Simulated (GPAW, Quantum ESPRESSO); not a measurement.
Consider YOF (R-3m).

```xyz
6
Lattice="1.8985 1.0961 6.2967 -1.8985 1.0961 6.2967 0.0000 -2.1922 6.2967" Properties=species:S:1:pos:R:3 pbc="T T T"
Y     0.0000    0.0000   14.3337
Y     0.0000    0.0000    4.5563
F     0.0000    0.0000   11.8629
F     0.0000    0.0000    7.0271
O     0.0000    0.0000   16.6799
O     0.0000    0.0000    2.2101
```

Absorber: atom 5, with 3 Y at 2.24 Å and 1 Y at 2.35 Å (distorted tetrahedral, site symmetry 3m). Method: GPAW, LDA, full core hole (charged cell), 18-atom cell with 6.6 Å between holes, 4×4×3 k points, dipole transitions, Gaussian full width 0.9 eV up to 4 eV, rising linearly to 3.5 eV at 25 eV.

**Question.** Where do the maxima of the O K edge fall?

Main maxima up to 24 eV above the zero (height): 0.7 eV (1.53), 4.3 eV (2.76), 8.6 eV (1.03), 10.9 eV (1.08) and 19.5 eV (0.87). A K edge sees empty p states; the first features are O p mixed into the empty d states of the Y neighbours, and the broad ones above probably into the cations' higher empty bands. The total-energy difference plus the lowest empty eigenvalue puts the zero at 535.52 eV. One term is added: -8.83 eV, since the hole is spin-paired here and a spin-polarised one costs that much less in the free atom (computed apart). The photon energy is then 526.69 eV. The functional and the charged cell's background leave an error in such absolute values: in the free atom LDA prices this hole 4.1 eV below PBE (computed apart), and PBE is itself good to a few eV.

The O K spectrum (energy from the lowest empty level; intensity scaled to a mean of 1 over the first 20 eV; polarised curves are means over the symmetry-equivalent atoms):

| E (eV) | isotropic | ε ⊥ c | ε ∥ c |
| --- | --- | --- | --- |
| -2.0 | 0.00 | 0.00 | 0.00 |
| -1.4 | 0.00 | 0.00 | 0.00 |
| -0.8 | 0.02 | 0.02 | 0.00 |
| -0.2 | 0.33 | 0.43 | 0.14 |
| 0.4 | 1.29 | 1.45 | 0.97 |
| 1.0 | 1.41 | 1.15 | 1.93 |
| 1.6 | 1.20 | 0.59 | 2.43 |
| 2.2 | 1.14 | 0.87 | 1.66 |
| 2.8 | 0.92 | 0.99 | 0.79 |
| 3.4 | 1.31 | 1.30 | 1.33 |
| 4.0 | 2.56 | 2.71 | 2.25 |
| 4.6 | 2.52 | 3.02 | 1.53 |
| 5.2 | 1.54 | 1.90 | 0.82 |
| 5.8 | 0.66 | 0.64 | 0.70 |
| 6.4 | 0.42 | 0.29 | 0.69 |
| 7.0 | 0.45 | 0.40 | 0.56 |
| 7.6 | 0.69 | 0.79 | 0.49 |
| 8.2 | 0.97 | 1.16 | 0.60 |
| 8.8 | 1.02 | 1.14 | 0.79 |
| 9.4 | 0.96 | 0.97 | 0.96 |
| 10.0 | 0.99 | 0.95 | 1.06 |
| 10.6 | 1.07 | 1.03 | 1.13 |
| 11.2 | 1.07 | 1.05 | 1.11 |
| 11.8 | 0.96 | 0.94 | 1.01 |
| 12.4 | 0.86 | 0.81 | 0.97 |
| 13.0 | 0.83 | 0.74 | 1.00 |
| 13.6 | 0.82 | 0.75 | 0.95 |
| 14.2 | 0.78 | 0.77 | 0.81 |
| 14.8 | 0.73 | 0.74 | 0.70 |
| 15.4 | 0.69 | 0.69 | 0.67 |
| 16.0 | 0.66 | 0.66 | 0.67 |
| 16.6 | 0.65 | 0.65 | 0.65 |
| 17.2 | 0.67 | 0.70 | 0.61 |
| 17.8 | 0.72 | 0.77 | 0.61 |
| 18.4 | 0.79 | 0.84 | 0.68 |
| 19.0 | 0.85 | 0.87 | 0.80 |
| 19.6 | 0.87 | 0.84 | 0.92 |
| 20.2 | 0.82 | 0.75 | 0.96 |
| 20.8 | 0.73 | 0.64 | 0.92 |
| 21.4 | 0.64 | 0.54 | 0.83 |
| 22.0 | 0.57 | 0.48 | 0.73 |
| 22.6 | 0.54 | 0.47 | 0.67 |
| 23.2 | 0.53 | 0.48 | 0.64 |
| 23.8 | 0.54 | 0.51 | 0.61 |
| 24.4 | 0.55 | 0.54 | 0.59 |
| 25.0 | 0.58 | 0.58 | 0.57 |
| 25.6 | 0.62 | 0.65 | 0.56 |
| 26.2 | 0.69 | 0.75 | 0.57 |
| 26.8 | 0.78 | 0.86 | 0.62 |
| 27.4 | 0.87 | 0.97 | 0.69 |
| 28.0 | 0.94 | 1.03 | 0.76 |
| 28.6 | 0.97 | 1.05 | 0.80 |
| 29.2 | 0.96 | 1.03 | 0.82 |
| 29.8 | 0.93 | 0.99 | 0.81 |
| 30.4 | 0.91 | 0.97 | 0.80 |
| 31.0 | 0.92 | 0.97 | 0.80 |
| 31.6 | 0.93 | 0.99 | 0.82 |

The mesh is coarse (0.33 Å⁻¹ between points), so small maxima may be mesh ripples. Lifetime broadening is put in by hand, and intensities beyond about 20 eV depend on it and on the partial waves; weight that the partial waves miss at high energy is lost. The structure is a published determination, not relaxed.

Measured cost of the runs behind these results (GPAW, LDA, YOF, cutoff 500 eV), all on 4 MPI ranks of Arm Neoverse V2, shared host:

| run | atoms | k-mesh | spectrum's k-mesh | empty bands | core hole | wall time |
| --- | --- | --- | --- | --- | --- | --- |
| SCF | 6 | 8×8×8 | – | – | – | 2.1 min |
| core-level spectrum | 18 | 3×3×3 | 4×4×3 | 173 | FCH | 5 min |

[Banner, clock and machine lines of the logs are left out without a mark of their own.]

[Logs are printed without paths, hosts, clocks, repeated set-up lines and the standing remarks that a program may print on its own settings, such as how far it seeks lower states.]

[Hosts, paths, dates, database ids (printed as entryN), source tags and the programs' standing remarks are cut or masked in the printed files.]

[Lists of maxima count a maximum above −3 eV only where it reaches 4 % of the highest in the window and stands out from its surroundings by 2 % of it (1.5 % where it reaches 55 %); shoulders and weaker maxima are passed over, and of the rest the first, up to two pre-edge ones and the few strongest are named.]

[This study's Quantum ESPRESSO runs used version 7.5.]
